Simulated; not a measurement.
## GaN (F-43m): free strain along [111] against strain, fitted and tested on a withheld row

System: GaN (F-43m), 1 N and 1 Ga in the cell. From the study “GaN (F-43m) under biaxial strain in the (111) plane”.

Method: DFT LDA, scalar-relativistic, plane waves, PAW; PAW set soft_1. Settings shared by all rows: cutoff 420 eV. The PAW files were made for PBE; the program adapts parts of them to the functional of the run, but their partial waves stay those of PBE, an approximation that was not tested in this session. Only the zone centre was solved, so an instability at another wavevector cannot show here.

Stress is positive in compression; energies are extrapolated to zero smearing, and E0 is that at rest; the axis is the normal of the plane; the edges not held and the atoms are relaxed in each cell.

Computed values, one withheld:

```csv
strain (%),free strain along [111] (%)
-4,1.935
-3,1.431
-2,0.938
-1,?
0,0.000
1,-0.446
2,-0.874
3,-1.287
4,-1.684
```

**Question.** Choose a law, fit it, and give the withheld free strain along [111] (strain = -1 %).

**Law.** A free edge answers a strain in proportion at first, so a cubic holds the ratio and its change. In symbols, y = c0 + c1 x + c2 x² + c3 x³, both in %, with free strain along [111] in %.

**Fit.** Least squares on 8 rows gives c0 = 3.8744e-4, c1 = -0.45354, c2 = 0.0078538 and c3 = 7.1899e-5.

```csv
strain (%),computed,fit,computed − fit
-4,1.935,1.9356,-0.0006
-3,1.431,1.4298,0.0012
-2,0.938,0.9383,-0.0003
0,0.000,0.0004,-0.0004
1,-0.446,-0.4452,-0.0008
2,-0.874,-0.8747,0.0007
3,-1.287,-1.2876,0.0006
4,-1.684,-1.6835,-0.0005
```

At zero strain the ratio is −c1 = 0.454, the biaxial relaxation ratio of this plane.

**Prediction.** At strain = -1 % the law predicts 0.4617 %. The computed value is 0.462 %, within one unit of its last digit of the prediction. The row lies between fitted rows, so this is an interpolation. The miss is of the size of the rounding of the printed values.

Measured cost of this study's runs, whether or not they are used above (LDA, GaN, 2 atoms, cutoff 420 eV), all on 4 threads of Intel Xeon at 2.70GHz, shared host:

| run | k-mesh | runs | wall time |
| --- | --- | --- | --- |
| cell relaxation | 10×10×10 | 1 | 7.2 s |
| cell relaxation | 12×12×12 | 9 | 2.4 to 16 s each |
| DFPT phonons | 12×12×12 | 9 | 28 to 41 s each |

[Logs are printed without paths, hosts, clocks, repeated set-up lines and the standing remarks that a program may print on its own settings, such as how far it seeks lower states.]

[Hosts, paths, dates, database ids (printed as entryN), source tags and the programs' standing remarks are cut or masked in the printed files.]
